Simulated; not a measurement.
# Magnetic state of Sr2YIrO6 from several starts, part 2 of 2

Aim: find out whether Sr2YIrO6 carries moments, and which collinear order costs least.

Plane-wave spin-polarised DFT; first run at PBEsol with U = 2 eV on Ir d; each input names its own settings.

So far, largest site moment (μB): step 2 (start 1: ferro ++) 0.810; step 3 (run 2 (antiferro q=(0,0,1/2) +−+−)) 0.800.

## (4) Start 3: antiferro q=(0,1/2,0) +−+−

Level of this step: PBEsol with U = 2 eV on Ir d; plane-wave spin-polarised DFT, collinear, default PAW files, self-consistent single point.

The density is converged from the given moments; the state reached depends on that start.

To compare like with like, the orbital state of the lowest run so far is carried over.

This order needs a doubled cell of 40 atoms.

This run holds the same structure in another cell (b 5.880 → 11.760 Å, c 20.168 → 10.084 Å).

Input file input.yaml:

```yaml
crystal:
  lattice:
    - [5.824886, 0.0, 0.0]
    - [0.0, 11.75982, 0.0]
    - [-5.76924, 0.0, 8.270439]
  atoms:
    - { symbol: Sr, position: [0.7413, 0.48205, 0.749209] }
    - { symbol: Sr, position: [0.7413, 0.98205, 0.749209] }
    - { symbol: Sr, position: [0.2587, 0.23205, 0.750791] }
    - { symbol: Sr, position: [0.2587, 0.73205, 0.750791] }
    - { symbol: Sr, position: [0.2587, 0.01795, 0.250791] }
    - { symbol: Sr, position: [0.2587, 0.51795, 0.250791] }
    - { symbol: Sr, position: [0.7413, 0.26795, 0.249209] }
    - { symbol: Sr, position: [0.7413, 0.76795, 0.249209] }
    - { symbol: "Y", position: [0.0, 0.25, 0.0] }
    - { symbol: "Y", position: [0.0, 0.75, 0.0] }
    - { symbol: "Y", position: [0.0, 0.0, 0.5] }
    - { symbol: "Y", position: [0.0, 0.5, 0.5] }
    - { symbol: Ir, position: [0.5, 0.0, 0.0], spin: 1.0 }
    - { symbol: Ir, position: [0.5, 0.5, 0.0], spin: -1.0 }
    - { symbol: Ir, position: [0.5, 0.25, 0.5], spin: 1.0 }
    - { symbol: Ir, position: [0.5, 0.75, 0.5], spin: -1.0 }
    - { symbol: O, position: [0.807183, 0.2590745, 0.734753] }
    - { symbol: O, position: [0.807183, 0.7590745, 0.734753] }
    - { symbol: O, position: [0.192817, 0.0090745, 0.765247] }
    - { symbol: O, position: [0.192817, 0.5090745, 0.765247] }
    - { symbol: O, position: [0.192817, 0.2409255, 0.265247] }
    - { symbol: O, position: [0.192817, 0.7409255, 0.265247] }
    - { symbol: O, position: [0.807183, 0.4909255, 0.234753] }
    - { symbol: O, position: [0.807183, 0.9909255, 0.234753] }
    - { symbol: O, position: [0.657048, 0.3861095, 0.460586] }
    - { symbol: O, position: [0.657048, 0.8861095, 0.460586] }
    - { symbol: O, position: [0.342952, 0.1361095, 0.039414] }
    - { symbol: O, position: [0.342952, 0.6361095, 0.039414] }
    - { symbol: O, position: [0.342952, 0.1138905, 0.539414] }
    - { symbol: O, position: [0.342952, 0.6138905, 0.539414] }
    - { symbol: O, position: [0.657048, 0.3638905, 0.960586] }
    - { symbol: O, position: [0.657048, 0.8638905, 0.960586] }
    - { symbol: O, position: [0.733891, 0.0997925, 0.962542] }
    - { symbol: O, position: [0.733891, 0.5997925, 0.962542] }
    - { symbol: O, position: [0.266109, 0.3497925, 0.537458] }
    - { symbol: O, position: [0.266109, 0.8497925, 0.537458] }
    - { symbol: O, position: [0.266109, 0.4002075, 0.037458] }
    - { symbol: O, position: [0.266109, 0.9002075, 0.037458] }
    - { symbol: O, position: [0.733891, 0.1502075, 0.462542] }
    - { symbol: O, position: [0.733891, 0.6502075, 0.462542] }
magnetization:
  spin_polarized: true
kpoints:
  mp_grid: { grid: [6, 3, 4] }
hamiltonian:
  xc: pbesol
  hubbard:
    occupation_matrices:
      a6_more:
        matrix:
          - [0.5657, 0.1683, -0.0396, -0.0189, 0.009]
          - [0.1683, 0.9233, 0.0121, 0.0023, -0.0197]
          - [-0.0396, 0.0121, 0.9605, -0.0341, -0.1027]
          - [-0.0189, 0.0023, -0.0341, 0.9454, -0.1361]
          - [0.009, -0.0197, -0.1027, -0.1361, 0.5634]
      a6_less:
        matrix:
          - [0.4956, 0.0506, -0.0355, 0.0164, -0.0002]
          - [0.0506, 0.5801, -0.0333, 0.044, -0.0144]
          - [-0.0355, -0.0333, 0.7091, -0.1022, -0.03]
          - [0.0164, 0.044, -0.1022, 0.6279, -0.0326]
          - [-0.0002, -0.0144, -0.03, -0.0326, 0.4915]
      a7_more:
        matrix:
          - [0.5657, 0.1683, 0.0396, -0.0189, -0.009]
          - [0.1683, 0.9233, -0.0121, 0.0023, 0.0197]
          - [0.0396, -0.0121, 0.9605, 0.0341, -0.1027]
          - [-0.0189, 0.0023, 0.0341, 0.9454, 0.1361]
          - [-0.009, 0.0197, -0.1027, 0.1361, 0.5634]
      a7_less:
        matrix:
          - [0.4956, 0.0506, 0.0355, 0.0164, 0.0002]
          - [0.0506, 0.5801, 0.0333, 0.044, 0.0144]
          - [0.0355, 0.0333, 0.7091, 0.1022, -0.03]
          - [0.0164, 0.044, 0.1022, 0.6279, 0.0326]
          - [0.0002, 0.0144, -0.03, 0.0326, 0.4915]
    sites:
      - { site: 12, l: d, u_eff: 2.0, starting_ns: [{ spin: up, occupation_matrix: a6_more }, { spin: down, occupation_matrix: a6_less }] }
      - { site: 13, l: d, u_eff: 2.0, starting_ns: [{ spin: up, occupation_matrix: a6_less }, { spin: down, occupation_matrix: a6_more }] }
      - { site: 14, l: d, u_eff: 2.0, starting_ns: [{ spin: up, occupation_matrix: a7_more }, { spin: down, occupation_matrix: a7_less }] }
      - { site: 15, l: d, u_eff: 2.0, starting_ns: [{ spin: up, occupation_matrix: a7_less }, { spin: down, occupation_matrix: a7_more }] }
scf:
  occupations: { method: fermi_dirac, width: 0.02 }
  lower_state_search: "off"
checkpoint:
  write: ground.run
  compress: false
  write_wavefunctions: false
  write_every: 100000
```

Command:

```bash
$ dft run input.yaml --threads 32 --pin off --max-ram 143360MiB --backend cuda --events-out ev --progress --plain --runs-dir out
```

Numbers of over 12 decimals in the logs are rounded to 6 here.

What it wrote:

```text
[...]
Crystal: 40 atoms, lattice volume = 566.522 Å³
Basis set: ecut = 420 eV, 11031 PW (Γ)
Bands: 210, of which v1, the nominal top of the filled ones, is band 168 counted from 1 (167 counted from 0)
Symmetry: 2 space group operations
[...]
k-points: 28 of 72 (time reversal used)
[...]
Free energy (F): -103803.456407 eV
[...]
Internal energy: -103803.455327 eV  (E = F + TS)
E sigma→0 (E₀):  -103803.455867 eV
Entropy (-TS):   -0.001080 eV (-0.027 meV/atom)
Fermi energy:    10.000513 eV
[...]
--- Specified on-site occupations, and those of the state reported ---
  electrons in the specified blocks: 27.4500 specified, 27.3761 found
[...]
Occupation matrices written to <dir>
[key lines of the parts left out:]
SCF converged after 25 iterations
Magnetization: -0.0000 μB (168.0000 up, 168.0000 down)
```

The job ended after 7.6 s (1 × NVIDIA GB200 with 32 threads of Arm Neoverse V2, shared host; peak memory 2.4 GiB).

Site moment by element, in μB:

```csv
element,atoms,mean,spread (r.m.s.),least,largest
Sr,8,0.000,0.003,-0.003,0.003
Y,4,0.000,0.001,-0.001,0.001
Ir,4,0.000,0.791,-0.791,0.791
O,24,0.000,0.099,-0.119,0.119
```

The atoms farthest from the mean of their element:

```csv
atom,"x, y, z (Å)",site moment (μB)
Ir13,"2.91, 0.00, 0.00",0.791
Ir14,"2.91, 5.88, 0.00",-0.791
Ir15,"0.03, 2.94, 4.14",0.791
Ir16,"0.03, 8.82, 4.14",-0.791
O40,"1.61, 7.65, 3.83",-0.119
O34,"-1.28, 7.05, 7.96",-0.119
O33,"-1.28, 1.17, 7.96",0.119
O39,"1.61, 1.77, 3.83",0.119
```

The run ends antiferromagnetic, with moments up to 0.791 μB, 2.27 meV an atom above the first run in free energy.

## (5) Order 4, typed as antiferro q=(1/2,0,0) +−+−

A self-consistent run from these starting moments shows which magnetic state they lead to.

To compare like with like, the orbital state of the lowest run so far is carried over.

This order needs a doubled cell of 40 atoms.

This run holds the same structure in another cell (a 5.825 → 11.650 Å, b 11.760 → 5.880 Å).

input.yaml, the sections that differ from step 4:

```yaml
crystal:
  lattice:
    - [11.649772, 0.0, 0.0]
    - [0.0, 5.87991, 0.0]
    - [-5.76924, 0.0, 8.270439]
  atoms:
    - { symbol: Sr, position: [0.37065, 0.9641, 0.749209] }
    - { symbol: Sr, position: [0.87065, 0.9641, 0.749209] }
    - { symbol: Sr, position: [0.12935, 0.4641, 0.750791] }
    - { symbol: Sr, position: [0.62935, 0.4641, 0.750791] }
    - { symbol: Sr, position: [0.12935, 0.0359, 0.250791] }
    - { symbol: Sr, position: [0.62935, 0.0359, 0.250791] }
    - { symbol: Sr, position: [0.37065, 0.5359, 0.249209] }
    - { symbol: Sr, position: [0.87065, 0.5359, 0.249209] }
    - { symbol: "Y", position: [0.0, 0.5, 0.0] }
    - { symbol: "Y", position: [0.5, 0.5, 0.0] }
    - { symbol: "Y", position: [0.0, 0.0, 0.5] }
    - { symbol: "Y", position: [0.5, 0.0, 0.5] }
    - { symbol: Ir, position: [0.25, 0.0, 0.0], spin: 1.0 }
    - { symbol: Ir, position: [0.75, 0.0, 0.0], spin: -1.0 }
    - { symbol: Ir, position: [0.25, 0.5, 0.5], spin: 1.0 }
    - { symbol: Ir, position: [0.75, 0.5, 0.5], spin: -1.0 }
    - { symbol: O, position: [0.4035915, 0.518149, 0.734753] }
    - { symbol: O, position: [0.9035915, 0.518149, 0.734753] }
    - { symbol: O, position: [0.0964085, 0.018149, 0.765247] }
    - { symbol: O, position: [0.5964085, 0.018149, 0.765247] }
    - { symbol: O, position: [0.0964085, 0.481851, 0.265247] }
    - { symbol: O, position: [0.5964085, 0.481851, 0.265247] }
    - { symbol: O, position: [0.4035915, 0.981851, 0.234753] }
    - { symbol: O, position: [0.9035915, 0.981851, 0.234753] }
    - { symbol: O, position: [0.328524, 0.772219, 0.460586] }
    - { symbol: O, position: [0.828524, 0.772219, 0.460586] }
    - { symbol: O, position: [0.171476, 0.272219, 0.039414] }
    - { symbol: O, position: [0.671476, 0.272219, 0.039414] }
    - { symbol: O, position: [0.171476, 0.227781, 0.539414] }
    - { symbol: O, position: [0.671476, 0.227781, 0.539414] }
    - { symbol: O, position: [0.328524, 0.727781, 0.960586] }
    - { symbol: O, position: [0.828524, 0.727781, 0.960586] }
    - { symbol: O, position: [0.3669455, 0.199585, 0.962542] }
    - { symbol: O, position: [0.8669455, 0.199585, 0.962542] }
    - { symbol: O, position: [0.1330545, 0.699585, 0.537458] }
    - { symbol: O, position: [0.6330545, 0.699585, 0.537458] }
    - { symbol: O, position: [0.1330545, 0.800415, 0.037458] }
    - { symbol: O, position: [0.6330545, 0.800415, 0.037458] }
    - { symbol: O, position: [0.3669455, 0.300415, 0.462542] }
    - { symbol: O, position: [0.8669455, 0.300415, 0.462542] }
kpoints:
  mp_grid: { grid: [3, 6, 4] }
# magnetization, hamiltonian, scf, checkpoint: as in step 4
```

What it wrote:

```text
[...]
Crystal: 40 atoms, lattice volume = 566.522 Å³
Basis set: ecut = 420 eV, 11067 PW (Γ)
Bands: 210, of which v1, the nominal top of the filled ones, is band 168 counted from 1 (167 counted from 0)
Symmetry: 4 space group operations
[...]
k-points: 28 of 72
[...]
Free energy (F): -103803.491620 eV
[...]
Internal energy: -103803.489161 eV  (E = F + TS)
E sigma→0 (E₀):  -103803.490390 eV
Entropy (-TS):   -0.002459 eV (-0.061 meV/atom)
Fermi energy:    10.006466 eV
[...]
--- Specified on-site occupations, and those of the state reported ---
  electrons in the specified blocks: 27.4500 specified, 27.3877 found
[...]
Occupation matrices written to <dir>
[key lines of the parts left out:]
SCF converged after 22 iterations
Magnetization: 0.0000 μB (168.0000 up, 168.0000 down)
```

The job ended after 4.9 s (1 × NVIDIA GB200 with 32 threads; peak memory 2.4 GiB).

The run ends antiferromagnetic, with moments up to 0.794 μB, 1.39 meV an atom above the first run in free energy.

## (6) Run 5 (antiferro q=(1/2,1/2,0) +−+−)

The shells start from the occupation matrices of the lowest run so far, in the hope that the orders share one orbital state.

This order needs a doubled cell of 40 atoms.

This run holds the same structure in another cell (b 5.880 → 8.277 Å, α 90.0 → 113.7°, γ 90.0 → 45.3°).

input.yaml, the sections that differ from step 5:

```yaml
crystal:
  lattice:
    - [11.649772, 0.0, 0.0]
    - [5.824886, 5.87991, 0.0]
    - [-5.76924, 0.0, 8.270439]
  atoms:
    - { symbol: Sr, position: [0.8886, 0.9641, 0.749209] }
    - { symbol: Sr, position: [0.3886, 0.9641, 0.749209] }
    - { symbol: Sr, position: [0.8973, 0.4641, 0.750791] }
    - { symbol: Sr, position: [0.3973, 0.4641, 0.750791] }
    - { symbol: Sr, position: [0.1114, 0.0359, 0.250791] }
    - { symbol: Sr, position: [0.6114, 0.0359, 0.250791] }
    - { symbol: Sr, position: [0.1027, 0.5359, 0.249209] }
    - { symbol: Sr, position: [0.6027, 0.5359, 0.249209] }
    - { symbol: "Y", position: [0.75, 0.5, 0.0] }
    - { symbol: "Y", position: [0.25, 0.5, 0.0] }
    - { symbol: "Y", position: [0.0, 0.0, 0.5] }
    - { symbol: "Y", position: [0.5, 0.0, 0.5] }
    - { symbol: Ir, position: [0.25, 0.0, 0.0], spin: 1.0 }
    - { symbol: Ir, position: [0.75, 0.0, 0.0], spin: -1.0 }
    - { symbol: Ir, position: [0.0, 0.5, 0.5], spin: 1.0 }
    - { symbol: Ir, position: [0.5, 0.5, 0.5], spin: -1.0 }
    - { symbol: O, position: [0.144517, 0.518149, 0.734753] }
    - { symbol: O, position: [0.644517, 0.518149, 0.734753] }
    - { symbol: O, position: [0.087334, 0.018149, 0.765247] }
    - { symbol: O, position: [0.587334, 0.018149, 0.765247] }
    - { symbol: O, position: [0.855483, 0.481851, 0.265247] }
    - { symbol: O, position: [0.355483, 0.481851, 0.265247] }
    - { symbol: O, position: [0.912666, 0.981851, 0.234753] }
    - { symbol: O, position: [0.412666, 0.981851, 0.234753] }
    - { symbol: O, position: [0.9424145, 0.772219, 0.460586] }
    - { symbol: O, position: [0.4424145, 0.772219, 0.460586] }
    - { symbol: O, position: [0.0353665, 0.272219, 0.039414] }
    - { symbol: O, position: [0.5353665, 0.272219, 0.039414] }
    - { symbol: O, position: [0.0575855, 0.227781, 0.539414] }
    - { symbol: O, position: [0.5575855, 0.227781, 0.539414] }
    - { symbol: O, position: [0.9646335, 0.727781, 0.960586] }
    - { symbol: O, position: [0.4646335, 0.727781, 0.960586] }
    - { symbol: O, position: [0.267153, 0.199585, 0.962542] }
    - { symbol: O, position: [0.767153, 0.199585, 0.962542] }
    - { symbol: O, position: [0.783262, 0.699585, 0.537458] }
    - { symbol: O, position: [0.283262, 0.699585, 0.537458] }
    - { symbol: O, position: [0.732847, 0.800415, 0.037458] }
    - { symbol: O, position: [0.232847, 0.800415, 0.037458] }
    - { symbol: O, position: [0.216738, 0.300415, 0.462542] }
    - { symbol: O, position: [0.716738, 0.300415, 0.462542] }
# magnetization, kpoints, hamiltonian, scf, checkpoint: as in step 5
```

What it wrote:

```text
[...]
Crystal: 40 atoms, lattice volume = 566.522 Å³
Basis set: ecut = 420 eV, 11023 PW (Γ)
Bands: 210, of which v1, the nominal top of the filled ones, is band 168 counted from 1 (167 counted from 0)
Symmetry: 2 space group operations
[...]
k-points: 28 of 72 (time reversal used)
[...]
Free energy (F): -103803.481193 eV
[...]
Internal energy: -103803.481058 eV  (E = F + TS)
E sigma→0 (E₀):  -103803.481126 eV
Entropy (-TS):   -0.000135 eV (-0.003 meV/atom)
Fermi energy:    10.036876 eV
[...]
--- Specified on-site occupations, and those of the state reported ---
  electrons in the specified blocks: 27.4500 specified, 27.3812 found
[...]
Occupation matrices written to <dir>
[key lines of the parts left out:]
SCF converged after 22 iterations
Magnetization: 0.0000 μB (168.0000 up, 168.0000 down)
```

Run time: 7.6 s. Hardware: 1 × NVIDIA GB200 with 32 threads; peak memory 2.4 GiB; 86 s of CPU time.

The run ends antiferromagnetic, with moments up to 0.780 μB, 1.65 meV an atom above the first run in free energy.

## (7) Energies of the orders

Lowest of the starts tried; no proof of the ground state. Ranking, by row:

```csv
typed order,final state,order kept,energy over the lowest (meV an atom),energy (meV a magnetic atom),largest moment (μB),net moment (μB a cell),atoms
ferro ++,ferromagnetic,yes,0,0,0.81,4,20
"antiferro q=(1/2,0,0) +-+-",antiferromagnetic,yes,1.391,13.91,0.794,0,40
"antiferro q=(0,0,1/2) +-+-",antiferromagnetic,yes,1.558,15.58,0.8,0,40
"antiferro q=(1/2,1/2,0) +-+-",antiferromagnetic,yes,1.652,16.52,0.78,0,40
"antiferro q=(0,1/2,0) +-+-",antiferromagnetic,yes,2.272,22.72,0.791,0,40
```

## (8) Against a Heisenberg model

Couplings from a run on the lowest state (constrained moments), the nearest shells, then any above a tenth of the largest J:

```csv
pair,distance (Å),mean J (meV),range within the shell (meV)
Ir–Ir,5.82,1.85,0
Ir–Ir,5.84,3.14,0
Ir–Ir,5.86,2.50,0
Ir–Ir,5.88,3.70,0
Ir–Ir,8.27,0.0342,0.37
Ir–Ir,10.08,-0.0566,0.11
Ir–Ir,10.13,-0.0291,0
Ir–Ir,10.15,-0.0473,0.076
```

With E = −Σ J e·e over ordered pairs, summed pair by pair out to 11.73 Å, the orders cost (meV a magnetic atom):

```csv
typed order,self-consistent,from the couplings
ferro ++,0.0,0.0
"antiferro q=(1/2,0,0) +-+-",13.9,26.7
"antiferro q=(0,0,1/2) +-+-",15.6,19.7
"antiferro q=(1/2,1/2,0) +-+-",16.5,42.9
"antiferro q=(0,1/2,0) +-+-",22.7,36.2
```

## (9) Results

* lowest state found: ferromagnetic (typed ferro ++)
* largest site moment in that state: 0.810 μB
* net moment a cell in that state: 4 μB
* next state: antiferromagnetic, 13.9 meV a magnetic atom higher

Of the runs that finished, the ferromagnetic state from the start «ferro ++» lies lowest, with moments up to 0.810 μB, 14 meV a magnetic atom below the next, an antiferromagnetic state. The moments on Ir change by no more than 4 % between the orders, so they keep their size. The couplings rank the orders otherwise than the self-consistent runs; why was not tested.

Caveats: Only free energies at a smearing of 0.02 eV are compared; with states at the Fermi level the differences shift at zero width. Only 5 distinct end states were reached, which is no proof of the ground state: further patterns and wavevectors are not in the ranking. The cell is a computed entry of a database, at its computed volume; whether it is the phase that this substance takes at low temperature was not checked, so the results belong to this structure alone. The self-consistent state leaves out spin–orbit coupling, though moments sit on 4d or 5d atoms.

[Logs and program files are shortened in this print: banners, set-up blocks, solver, clock and traceback lines can be left out without a mark of their own.]

[Logs are printed without paths, hosts, clocks, repeated set-up lines and the standing remarks that a program may print on its own settings, such as how far it seeks lower states.]

[Hosts, paths, dates, database ids (printed as entryN), source tags and the programs' standing remarks are cut or masked in the printed files.]

[Where a cell is said to come from a database of computed structures, the database is the Materials Project.]
